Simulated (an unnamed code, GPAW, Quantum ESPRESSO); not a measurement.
# Angle-resolved view of monolayer VCl2O, part 2 of 9

How far below the vacuum do the levels of monolayer VCl2O lie, and where along the normal do they sit?

unnamed code, Quantum ESPRESSO 7.5 and GPAW 26.7.0; DFT, LDA+U, plane-wave PAW, default files, scalar-relativistic (the session's first sound run).

So far. Step 2 (The crystal that the slab is cut from): This run is spin-polarised, with a net moment of 1.00 μB a cell.

### 3. Relaxing the atoms

System of this step: VCl2O. The cell holds 4 atoms: 2 Cl, 1 V and 1 O. Its edges and angles: a = 3.740 Å, b = 3.503 Å, c = 18.310 Å, α = 90.0°, β = 90.0°, γ = 90.0°. It derives from VCl2O. How the cell was made: sheets cut from a layered crystal; 1 sheet. Regions: L1, 1 atom (1 Cl); L2, 2 atoms (1 V and 1 O); L3, 1 atom (1 Cl). Vacuum lies along c.

The cut or typed positions aren't at rest, and spectra shift with geometry, so the relaxation comes first. A dispersion term is on. Its parameters are those fitted for PBE, a rough choice beside LDA, which binds strongly by itself.

input.yaml reads:

```yaml
crystal:
  lattice:
    - [3.739570108, 0.0, 0.0]
    - [0.0, 3.503060059, 0.0]
    - [0.0, 0.0, 18.3096771958]
  atoms:
    - { symbol: Cl, position: [0.495453, 0.0, 0.590380545] }
    - { symbol: V, position: [0.43799675, 0.5, 0.5], spin: 2.0 }
    - { symbol: O, position: [0.986412, 0.5, 0.5] }
    - { symbol: Cl, position: [0.495453, 0.0, 0.409619455] }
magnetization:
  spin_polarized: true
kpoints:
  mp_grid: { grid: [6, 6, 1] }
scf:
  occupations: { method: fermi_dirac, width: 0.02 }
  n_extra_bands: 8
hamiltonian:
  xc: lda
  pseudopotentials: { kind: paw }
  dispersion: d3bj
  hubbard: [{ species: V, l: d, u_eff: 3.25 }]
output:
  forces: true
  write_potential: true
  volumetric_format: []
relax:
  f_tol: 0.03
  max_steps: 45
  cell: { fix: [c, alpha, beta] }
```

On the command line:

```sh
> dft run input.yaml --threads 4 --pin off --max-ram 12288MiB --backend cpu --events-out ev --progress --plain --runs-dir out
```

Numbers of over 12 decimals in the logs are rounded to 6 here.

Output:

```text
Warning: the engine holds no damping parameters fitted to this dispersion correction and functional, so the run takes those fitted to pbe (hamiltonian.dispersion, under Limitations)
[...]
Crystal: 4 atoms, lattice volume = 239.856 Å³
Basis set: ecut = 420 eV, 4703 PW (Γ)
Bands: 25, of which v1, the nominal top of the filled ones, is band 17 counted from 1 (16 counted from 0)
Symmetry: 4 space group operations
[...]
k-points: 16 of 36 (time reversal used)
[...]
Starting moments: Σ|m| = 2 μB on 1 of 4 sites
[...]
SCF iter   1: F=—  HF=-5507.150560 eV  |F-HF|=—  |Δ(HF+E_count)|=         —  Δρ=4.34e-2 (↑4.34e-2 ↓3.25e-2)  dr2=1.34e1  dr2_m=4.64e-1  M=1.000 μB ∫|m|=1.527 μB  β_m=0.30  ethr=3.10e-3  ⟨swp⟩=8.7  Hψ=4627  notcnv=0
[...]
SCF iter  27: F=-5505.212665 eV  HF=-5505.212665 eV  |F-HF|=3.64e-12  |Δ(HF+E_count)|=  6.43e-10  Δρ=7.66e-8 (↑7.66e-8 ↓3.69e-8)  dr2=1.67e-11  dr2_m=4.64e-12  M=1.000 μB ∫|m|=1.523 μB  ethr=1.00e-12  ⟨swp⟩=5.0  Hψ=3558  notcnv=0
SCF 1 converged in 27 iterations: F = -5505.212665 eV  dr2 = 1.67e-11
[...]
relax step   1: F+E_penalty+E_count = -5505.21266501 eV  Δ(F+E_penalty+E_count) = +0.000e0 eV  max|allowed force component| = 1.174e0 eV/Å  Δτ_max = 0.0000 Å  P = -2.685 GPa  Ω = 239.856 Å³  fix = [c, alpha, beta]  reactions: c -1.665 GPa  (27 SCF iters, accepted)
Crystal: 4 atoms, lattice volume = 229.157 Å³
Basis set: ecut = 420 eV, 4467 PW (Γ)
[...]
Starting moments: Σ|m| = 2 μB on 1 of 4 sites; this step starts from the density that it was given
[...]
iter 1 solved again at ethr=3.11e-4 eV; its pass at ethr=3.10e-3 eV (dr2=1.02e-1 eV) is discarded
[...]
SCF iter   9: F=-5505.398360 eV  HF=-5505.398360 eV  |F-HF|=1.70e-8  |Δ(HF+E_count)|=   1.58e-8  Δρ=2.47e-6 (↑2.47e-6 ↓1.39e-6)  dr2=2.42e-8  dr2_m=2.64e-9  M=1.000 μB ∫|m|=1.422 μB  ethr=6.16e-10  ⟨swp⟩=7.0  Hψ=4800  notcnv=0
SCF 2 converged in 9 iterations: F = -5505.398360 eV  dr2 = 2.42e-8
relax step   2: F+E_penalty+E_count = -5505.39836040 eV  Δ(F+E_penalty+E_count) = -1.857e-1 eV  max|allowed force component| = 5.453e-1 eV/Å  Δτ_max = 0.0553 Å  P = -0.762 GPa  Ω = 229.157 Å³  energy of the carried Pulay correction = +5.019e-3 eV  fix = [c, alpha, beta]  reactions: c -0.073 GPa  (9 SCF iters, dr2 threshold 4.00e-7 eV, accepted)
Crystal: 4 atoms, lattice volume = 221.657 Å³
Basis set: ecut = 420 eV, 4331 PW (Γ)
[...]
SCF iter   8: F=-5505.423104 eV  HF=-5505.423104 eV  |F-HF|=2.27e-8  |Δ(HF+E_count)|=   2.38e-7  Δρ=3.43e-6 (↑3.43e-6 ↓3.20e-6)  dr2=4.38e-8  dr2_m=1.27e-8  M=1.000 μB ∫|m|=1.374 μB  ethr=1.21e-9  ⟨swp⟩=9.8  Hψ=4791  notcnv=0
SCF 3 converged in 8 iterations: F = -5505.423104 eV  dr2 = 4.38e-8
relax step   3: F+E_penalty+E_count = -5505.42310422 eV  Δ(F+E_penalty+E_count) = -2.474e-2 eV  max|allowed force component| = 1.449e-1 eV/Å  Δτ_max = 0.0215 Å  P = +0.154 GPa  Ω = 221.657 Å³  energy of the carried Pulay correction = +8.678e-3 eV  fix = [c, alpha, beta]  reactions: c +0.077 GPa  (8 SCF iters, dr2 threshold 4.00e-7 eV, accepted)
[...]
relax step   4: F+E_penalty+E_count = -5505.42324439 eV  Δ(F+E_penalty+E_count) = -1.402e-4 eV  max|allowed force component| = 4.530e-2 eV/Å  Δτ_max = 0.0021 Å  P = +0.001 GPa  Ω = 222.564 Å³  energy of the carried Pulay correction = +8.229e-3 eV  fix = [c, alpha, beta]  reactions: c +0.021 GPa  (7 SCF iters, dr2 threshold 4.00e-7 eV, accepted)
[...]
relax step   5: F+E_penalty+E_count = -5505.42336894 eV  Δ(F+E_penalty+E_count) = -1.246e-4 eV  max|allowed force component| = 1.434e-2 eV/Å  Δτ_max = 0.0024 Å  P = -0.002 GPa  Ω = 222.532 Å³  energy of the carried Pulay correction = +8.245e-3 eV  fix = [c, alpha, beta]  reactions: c +0.023 GPa  (7 SCF iters, dr2 threshold 1.28e-7 eV, accepted)
[...]
relax step   6: F+E_penalty+E_count = -5505.41829820 eV  Δ(F+E_penalty+E_count) = +5.071e-3 eV  max|allowed force component| = 1.492e-2 eV/Å  Δτ_max = 0.0000 Å  P = -0.044 GPa  Ω = 222.532 Å³  fix = [c, alpha, beta]  reactions: c -0.001 GPa  stress off target by 6.65e-2 GPa on what of the cell is left free  SCF on the basis re-selected at this cell (its energy is not comparable with the rows above)  (8 SCF iters)
[...]
relax step   7: F+E_penalty+E_count = -5505.41877298 eV  Δ(F+E_penalty+E_count) = -4.748e-4 eV  max|allowed force component| = 2.816e-3 eV/Å  Δτ_max = 0.0028 Å  P = -0.005 GPa  Ω = 221.875 Å³  energy of the carried Pulay correction = +3.136e-4 eV  fix = [c, alpha, beta]  reactions: c -0.006 GPa  (7 SCF iters, dr2 threshold 1.11e-8 eV, accepted)
[...]
SCF iter   1: F=—  HF=-5505.418604 eV  |F-HF|=—  |Δ(HF+E_count)|=         —  Δρ=5.06e-6 (↑4.42e-6 ↓5.06e-6)  dr2=3.61e-8  dr2_m=1.76e-9  M=1.000 μB ∫|m|=1.379 μB  β_m=0.30  ethr=1.72e-6  ⟨swp⟩=3.4  Hψ=6841  notcnv=0
eigensolver tolerance schedule: the retry pair's looser diagonalisation over-reported the residual by 15714.12 of it (diagonalisation noise at an unbounded share of the residual, at the tolerance the schedule requests for it); recorded, not acted on — ethr = c·dr2/N_el stays at c = 1.0e-1
[...]
SCF iter   2: F=—  HF=-5505.418468 eV  |F-HF|=—  |Δ(HF+E_count)|=   1.35e-4  Δρ=3.14e-6 (↑3.14e-6 ↓2.99e-6)  dr2=1.56e-8  dr2_m=1.40e-9  M=1.000 μB ∫|m|=1.379 μB  β_m=0.38  ethr=1.09e-10  ⟨swp⟩=4.3  Hψ=2130  notcnv=0
[...]
SCF iter   7: F=-5505.418468 eV  HF=-5505.418468 eV  |F-HF|=2.82e-11  |Δ(HF+E_count)|=  5.64e-11  Δρ=1.08e-7 (↑1.08e-7 ↓4.19e-8)  dr2=2.73e-11  dr2_m=6.83e-12  M=1.000 μB ∫|m|=1.379 μB  ethr=1.00e-12  ⟨swp⟩=6.9  Hψ=3468  notcnv=0
SCF 8 converged in 7 iterations: F = -5505.418468 eV  dr2 = 2.73e-11
relax step   8: F+E_penalty+E_count = -5505.41846847 eV  Δ(F+E_penalty+E_count) = +3.045e-4 eV  max|allowed force component| = 3.042e-3 eV/Å  Δτ_max = 0.0000 Å  P = -0.006 GPa  Ω = 221.875 Å³  fix = [c, alpha, beta]  reactions: c -0.007 GPa  stress off target by 6.48e-3 GPa on what of the cell is left free  SCF on the basis re-selected at this cell (its energy is not comparable with the rows above)  (7 SCF iters)
[...]
WARN: The output density's exchange-correlation potential varies sharply where the density is thin. Do not read a vacuum level from v_tot or v_xc, or from such a field of the output density. On a cell that repeats whose density bears no net charge and no dipole along the vacuum's axis use v_es (v_loc + v_h of the components); under efield.dipole_correction with no amplitude use v_es + v_field, which holds any externa [...]
SCF converged after 7 iterations
Magnetization: 1.0000 μB (17.0000 up, 16.0000 down)
Absolute magnetization: 1.3788 μB (∫|ρ↑−ρ↓|, with the PAW one-centre terms)
[...]
Per-site moments (μB) at R_I (Å): [(-0.018613, 0.968490), (0.737578, 0.677074), (-0.106321, 0.677074), (-0.018613, 0.968490)]
Free energy (F): -5505.418468 eV
[...]
Internal energy: -5505.418468 eV  (E = F + TS)
E sigma→0 (E₀):  -5505.418468 eV
Fermi energy:    -2.993715 eV
[...]
--- Forces (eV/Å), atoms counted from 1 ---
  atom   1  Cl    -0.00093086     0.00000000    -0.00186287
  atom   2  V     -0.00114186     0.00000000     0.00000000
  atom   3  O      0.00305497     0.00000000     0.00000000
  atom   4  Cl    -0.00093086     0.00000000     0.00186287
  max |Σ_I F_I| component: 5.14e-5 eV/Å
--- Stress (GPa, compression-positive) ---
       -0.006475       0.000000      -0.000000
        0.000000      -0.005906      -0.000000
        0.000000      -0.000000      -0.006618
  P = ⅓ Tr σ = -0.0063 GPa (-0.063 kbar)
--- Band table (eV; the first three rows and the last of 32) ---
  k-point 0 ↑: bands = [... 13 lower, -4.7785, -4.7116, -4.5159, -4.0201, -2.0127, -1.5557, -0.2205, -0.1786, ... 4 higher]
  k-point 1 ↑: bands = [... 13 lower, -5.0135, -4.4750, -4.2713, -4.0023, -1.9220, -1.6594, -0.5191, -0.1005, ... 4 higher]
  k-point 2 ↑: bands = [... 13 lower, -4.9525, -4.7300, -4.2937, -3.8605, -1.9256, -1.6895, -0.3542, -0.2439, ... 4 higher]
  k-point 15 ↓: bands = [... 13 lower, -5.8670, -5.3176, -4.3552, 0.3370, 0.5487, 0.6408, 0.7736, 2.0898, ... 4 higher]
Occupation matrices written to <dir>
--- The result so far, ahead of a search for a lower minimum behind the relaxation; the run's own can be another ---
--- Relaxed structure (6 steps of the walk, 6 accepted, 2 SCFs on fresh bases) ---
  F+E_penalty+E_count = -5505.41846847 eV   max|allowed force component| = 3.042e-3 eV/Å   (the final SCF, on the basis selected at the relaxed cell)
  cell:  # Å, volume = 221.8749 Å³
    - [3.608407, 0, 0]
    - [0, 3.358241, 0]
    - [0, 0, 18.3096771958]
  atoms:
    - { symbol: Cl, position: [0.498354, -4.5860357069070465e-19, 0.588800] }
    - { symbol: V, position: [0.436743, 0.500000, 0.5] }
    - { symbol: O, position: [0.981863, 0.500000, 0.5] }
    - { symbol: Cl, position: [0.498354, 4.586035706907134e-19, 0.411200] }
--- Search for a lower minimum behind the relaxation: the rows below count on from the relaxation's ---
SCF iter   1: F=—  HF=-5507.226974 eV  |F-HF|=—  |Δ(HF+E_count)|=         —  Δρ=4.75e-2 (↑4.75e-2 ↓3.36e-2)  dr2=1.22e1  dr2_m=7.77e-1  M=1.000 μB ∫|m|=1.475 μB  β_m=0.30  ethr=3.10e-3  ⟨swp⟩=8.8  Hψ=4661  notcnv=0
[...]
SCF iter  18: F=-5505.418468 eV  HF=-5505.418468 eV  |F-HF|=3.73e-11  |Δ(HF+E_count)|=   2.56e-9  Δρ=8.79e-8 (↑8.79e-8 ↓6.17e-8)  dr2=4.15e-11  dr2_m=8.08e-13  M=1.000 μB ∫|m|=1.379 μB  ethr=1.83e-12  ⟨swp⟩=1.0  Hψ=2129  notcnv=0
SCF 1 converged in 18 iterations: F = -5505.418468 eV  dr2 = 4.15e-11
a single-point calculation of the run's input, under the relaxation's own `scf.mixing.negative_modes` where the relaxation goes by `scf.lower_state_search: light` itself or types `scf.max_iter`, was made at the relaxed geometry, from the atoms, in 18 SCF iterations in all. It converged -0.0 meV from the relaxation's final energy, with moments (-0.02, 0.74, -0.11, -0.02 Bohr magnetons, atom by atom), which does not count as lower, and the relaxation's result stands. No further magnetic order was relaxed to its end, and one can end lower (see `relax.adjacent_minimum`).
SCF converged after 7 iterations
Magnetization: 1.0000 μB (17.0000 up, 16.0000 down)
Absolute magnetization: 1.3788 μB (∫|ρ↑−ρ↓|, with the PAW one-centre terms)
[...]
Per-site moments (μB) at R_I (Å): [(-0.018613, 0.968490), (0.737578, 0.677074), (-0.106321, 0.677074), (-0.018613, 0.968490)]
Free energy (F): -5505.418468 eV
[...]
Internal energy: -5505.418468 eV  (E = F + TS)
E sigma→0 (E₀):  -5505.418468 eV
Fermi energy:    -2.993715 eV
[...]
--- Forces (eV/Å), atoms counted from 1 ---
  atom   1  Cl    -0.00093086     0.00000000    -0.00186287
  atom   2  V     -0.00114186     0.00000000     0.00000000
  atom   3  O      0.00305497     0.00000000     0.00000000
  atom   4  Cl    -0.00093086     0.00000000     0.00186287
  max |Σ_I F_I| component: 5.14e-5 eV/Å
--- Stress (GPa, compression-positive) ---
       -0.006475       0.000000      -0.000000
        0.000000      -0.005906      -0.000000
        0.000000      -0.000000      -0.006618
  P = ⅓ Tr σ = -0.0063 GPa (-0.063 kbar)
--- Band table (eV; the first three rows and the last of 32) ---
  k-point 0 ↑: bands = [... 13 lower, -4.7785, -4.7116, -4.5159, -4.0201, -2.0127, -1.5557, -0.2205, -0.1786, ... 4 higher]
  k-point 1 ↑: bands = [... 13 lower, -5.0135, -4.4750, -4.2713, -4.0023, -1.9220, -1.6594, -0.5191, -0.1005, ... 4 higher]
  k-point 2 ↑: bands = [... 13 lower, -4.9525, -4.7300, -4.2937, -3.8605, -1.9256, -1.6895, -0.3542, -0.2439, ... 4 higher]
  k-point 15 ↓: bands = [... 13 lower, -5.8670, -5.3176, -4.3552, 0.3370, 0.5487, 0.6408, 0.7736, 2.0898, ... 4 higher]
--- Relaxed structure (6 steps of the walk, 6 accepted, 2 SCFs on fresh bases) ---
[...]
cell:  # Å, volume = 221.8749 Å³
    - [3.608407, 0, 0]
    - [0, 3.358241, 0]
    - [0, 0, 18.3096771958]
  atoms:
    - { symbol: Cl, position: [0.498354, -4.5860357069070465e-19, 0.588800] }
    - { symbol: V, position: [0.436743, 0.500000, 0.5] }
    - { symbol: O, position: [0.981863, 0.500000, 0.5] }
    - { symbol: Cl, position: [0.498354, 4.586035706907134e-19, 0.411200] }
```

It took 33 s on 4 threads of AMD EPYC 9R14 (Zen 4), shared host; peak memory 0.72 GiB; 2 min of CPU time.

Step by step:

| step | energy less that of the first step (eV) | largest force component (eV/Å) | pressure (GPa) | volume (Å³) |
| --- | --- | --- | --- | --- |
| 1 | 0.0000 | 1.1738 | -2.69 | 239.86 |
| 2 | -0.1857 | 0.5453 | -0.76 | 229.16 |
| 3 | -0.2104 | 0.1449 | 0.15 | 221.66 |
| 4 | -0.2106 | 0.0453 | 0.00 | 222.56 |
| 5 | -0.2107 | 0.0143 | 0.00 | 222.53 |
| 6* | -0.2056 | 0.0149 | -0.04 | 222.53 |
| 7 | -0.2061 | 0.0028 | 0.00 | 221.87 |
| 8* | -0.2058 | 0.0030 | -0.01 | 221.87 |
| 8* | -0.2058 | 0.0030 | -0.01 | 221.87 |

Relaxation steps marked * repeat the geometry before them on a plane-wave basis chosen anew for their cell, so energy and pressure can jump there.

The run keeps the 4 symmetry operations that it works with, so distortions that break them were not tested.

| cell as run | before | after | change |
| --- | --- | --- | --- |
| a (Å) | 3.740 | 3.608 | -3.5 % |
| b (Å) | 3.503 | 3.358 | -4.1 % |

The atoms that moved most (Å, along periodic axes as changes of fractional coordinates times the final cell, across vacuum about the mean position):

| atom | dx | dy | dz | length |
| --- | --- | --- | --- | --- |
| Cl4 | 0.010 | 0.000 | 0.029 | 0.031 |
| Cl1 | 0.010 | 0.000 | -0.029 | 0.031 |
| O3 | -0.016 | 0.000 | 0.000 | 0.016 |

The relaxed structure:

```xyz
4
Lattice="3.6084 0.0000 0.0000 0.0000 3.3582 0.0000 0.0000 0.0000 18.3097" Properties=species:S:1:pos:R:3
Cl    1.7983    0.0000   10.7807
V     1.5759    1.6791    9.1548
O     3.5430    1.6791    9.1548
Cl    1.7983    0.0000    7.5289
```

A gap read on the k-mesh alone can miss the band edges.

This step gave:

```yaml
free_energy: -5505.4185 eV
fermi_energy: -2.994 eV
absolute_magnetization: 1.379 μB
site_moments: -0.01861, 0.7376, -0.1063, -0.01861 μB
pressure: -0.006333 GPa
gap_on_the_k_mesh: 1.698 eV
ionisation_potential_upper_face: 7.658 eV
upper_vacuum_level_less_the_lowest_empty_level_kohn_sham_affinity: 5.961 eV
ionisation_potential_lower_face: 7.658 eV
```

The relaxation ends with a largest force component of 0.0030 eV/Å.

### 4. Layer-resolved bands, DOS and potential

The main run: bands along the zone's path, the projected DOS and the planar potential.

input.yaml reads:

```yaml
crystal:
  lattice:
    - [3.6084071772, 0.0, 0.0]
    - [0.0, 3.3582413532, 0.0]
    - [0.0, 0.0, 18.3096771958]
  atoms:
    - { symbol: Cl, position: [0.4983542681, 0.0, 0.5887999373] }
    - { symbol: V, position: [0.4367429434, 0.5, 0.5], spin: 2.0 }
    - { symbol: O, position: [0.9818632705, 0.5, 0.5] }
    - { symbol: Cl, position: [0.4983542681, 0.0, 0.4112000627] }
magnetization:
  spin_polarized: true
kpoints:
  mp_grid: { grid: [8, 8, 1] }
scf:
  occupations: { method: fermi_dirac, width: 0.02 }
  n_extra_bands: 8
hamiltonian:
  xc: lda
  pseudopotentials: { kind: paw }
  hubbard: [{ species: V, l: d, u_eff: 3.25 }]
output:
  forces: true
  write_potential: true
  volumetric_format: []
  efg: { contact_densities: true }
  dos:
    projected: true
    de: 0.05
    e_range: [-30, 12]
    method: { smearing: { sigma: 0.12, scheme: gaussian } }
  eigenstates:
    kpoints:
      - [0.5, 0.0, 0.0]
      - [0.45833333, 0.0, 0.0]
      - [0.41666667, 0.0, 0.0]
      - [0.375, 0.0, 0.0]
      - [0.33333333, 0.0, 0.0]
      - [0.29166667, 0.0, 0.0]
      # [... 40 more points ...]
      - [0.5, 0.08333333, 0.0]
      - [0.5, 0.04166667, 0.0]
    e_range: [-8.0, 6.0]
    unfold:
      supercell_matrix: [[1, 0, 0], [0, 1, 0], [0, 0, 1]]
      layers:
        axis: 3
        edges: [0.192737, 0.4334, 0.46723, 0.53277, 0.566599, 0.807263]
```

Output:

```text
[...]
Crystal: 4 atoms, lattice volume = 221.875 Å³
Basis set: ecut = 420 eV, 4331 PW (Γ)
Bands: 25, of which v1, the nominal top of the filled ones, is band 17 counted from 1 (16 counted from 0)
Symmetry: 4 space group operations
[...]
k-points: 25 of 64 (time reversal used)
[...]
Starting moments: Σ|m| = 2 μB on 1 of 4 sites
[...]
SCF iter   1: F=—  HF=-5506.569723 eV  |F-HF|=—  |Δ(HF+E_count)|=         —  Δρ=4.75e-2 (↑4.75e-2 ↓3.36e-2)  dr2=1.22e1  dr2_m=7.78e-1  M=1.000 μB ∫|m|=1.473 μB  β_m=0.30  ethr=3.10e-3  ⟨swp⟩=8.7  Hψ=7325  notcnv=0
[...]
SCF iter  18: F=-5504.752150 eV  HF=-5504.752150 eV  |F-HF|=2.09e-11  |Δ(HF+E_count)|=   3.40e-9  Δρ=6.70e-8 (↑6.70e-8 ↓5.69e-8)  dr2=3.56e-11  dr2_m=4.05e-13  M=1.000 μB ∫|m|=1.379 μB  ethr=2.36e-12  ⟨swp⟩=5.8  Hψ=6298  notcnv=0
SCF 1 converged in 18 iterations: F = -5504.752150 eV  dr2 = 3.56e-11
[...]
NSCF: frozen V_eff on 48 k-points
SCF converged after 18 iterations
[...]
Magnetization: 1.0000 μB (17.0000 up, 16.0000 down)
Absolute magnetization: 1.3787 μB (∫|ρ↑−ρ↓|, with the PAW one-centre terms)
[...]
Per-site moments (μB) at R_I (Å): [(-0.018555, 0.968490), (0.737592, 0.677074), (-0.106396, 0.677074), (-0.018555, 0.968490)]
Free energy (F): -5504.752150 eV
[...]
Internal energy: -5504.752150 eV  (E = F + TS)
E sigma→0 (E₀):  -5504.752150 eV
Fermi energy:    -2.982509 eV
[...]
--- Forces (eV/Å), atoms counted from 1 ---
  atom   1  Cl    -0.00230220     0.00000000     0.06706422
  atom   2  V      0.00589211     0.00000000    -0.00000000
  atom   3  O     -0.00123745     0.00000000     0.00000000
  atom   4  Cl    -0.00230220     0.00000000    -0.06706422
  max |Σ_I F_I| component: 5.03e-5 eV/Å
[...]
atom   1  Cl V_zz =   -11.964232   η = 0.2884   by run symmetry: allowed
[...]
atom   2  V  V_zz =    -6.787982   η = 0.0984   by run symmetry: allowed
[...]
atom   3  O  V_zz =    -1.258725   η = 0.1487   by run symmetry: allowed
[...]
atom   4  Cl V_zz =   -11.964232   η = 0.2884   by run symmetry: allowed
[...]
--- Band table (eV; the first three rows and the last of 50) ---
  k-point 0 ↑: bands = [... 13 lower, -4.7781, -4.7117, -4.5160, -4.0202, -2.0122, -1.5552, -0.2202, -0.1786, ... 4 higher]
  k-point 1 ↑: bands = [... 13 lower, -5.0671, -4.5460, -4.1761, -4.1057, -1.9630, -1.6192, -0.4324, -0.1159, ... 4 higher]
  k-point 2 ↑: bands = [... 13 lower, -4.9330, -4.5115, -4.3877, -3.8693, -1.8097, -1.7643, -0.5470, -0.1347, ... 4 higher]
  k-point 24 ↓: bands = [... 13 lower, -5.8670, -5.3177, -4.3553, 0.3372, 0.5493, 0.6413, 0.7740, 2.0898, ... 4 higher]
Occupation matrices written to <dir>
```

It took 18 s on 4 threads; peak memory 0.82 GiB.

Numbers from this step:

| Quantity | Value |
| --- | --- |
| free energy | -5504.7522 eV |
| Fermi energy | -2.983 eV |
| magnetization | 1 μB |
| site moments | -0.01855, 0.7376, -0.1064, -0.01855 μB |
| gap on the k-mesh | 1.687 eV |
| share of occupied states in no projected shell | 0.005 of the occupied states in the window |
| ionisation potential, upper face | 7.647 eV |
| upper vacuum level less the lowest empty level (Kohn–Sham affinity) | 5.960 eV |
| ionisation potential, lower face | 7.647 eV |

A(k,E), total, spin up over k along the path and E. Zero: valence-band maximum.

Ten even steps from '0' (0.04 eV⁻¹) to '9' (3.64 eV⁻¹), each cell a mean:
```
211013110000001123212222111112
985333555444454554336888877788
236521222334333211254222234322
001353111111111113520000000000
000015544555543454100000000000
000001233322333320000000000000
000000000000001100000000000000
000000000000000000000000000000
111111222233333322222222233211
556667767876566788666655323466
877778998656766533432222565457
445775556655566643223444346664
445334566667667776654444322554
666667999854433355678876324445
332235322464211123222334674343
112342100126765566644445666521
666542222333444445675444456666
222321221100012222344443311112
113100000000000000023111110001
321000000000000000001333333333
000000000000000000000000000000
000000000000000000000000000000
```
Columns: k along the path (Å⁻¹) from 0 to 3.61; rows upwards: E (eV) from -6.83 to 4.48.

[end of part 2 of 9]

[Logs are printed without paths, hosts, clocks, repeated set-up lines and the standing remarks that a program may print on its own settings, such as how far it seeks lower states.]

[Hosts, paths, dates, database ids (printed as entryN), source tags and the programs' standing remarks are cut or masked in the printed files.]

[Maps of the electrostatic potential energy from the unnamed code leave out the sawtooth potential of an applied field or a dipole correction, so their vacuum need not be flat; work functions include it.]
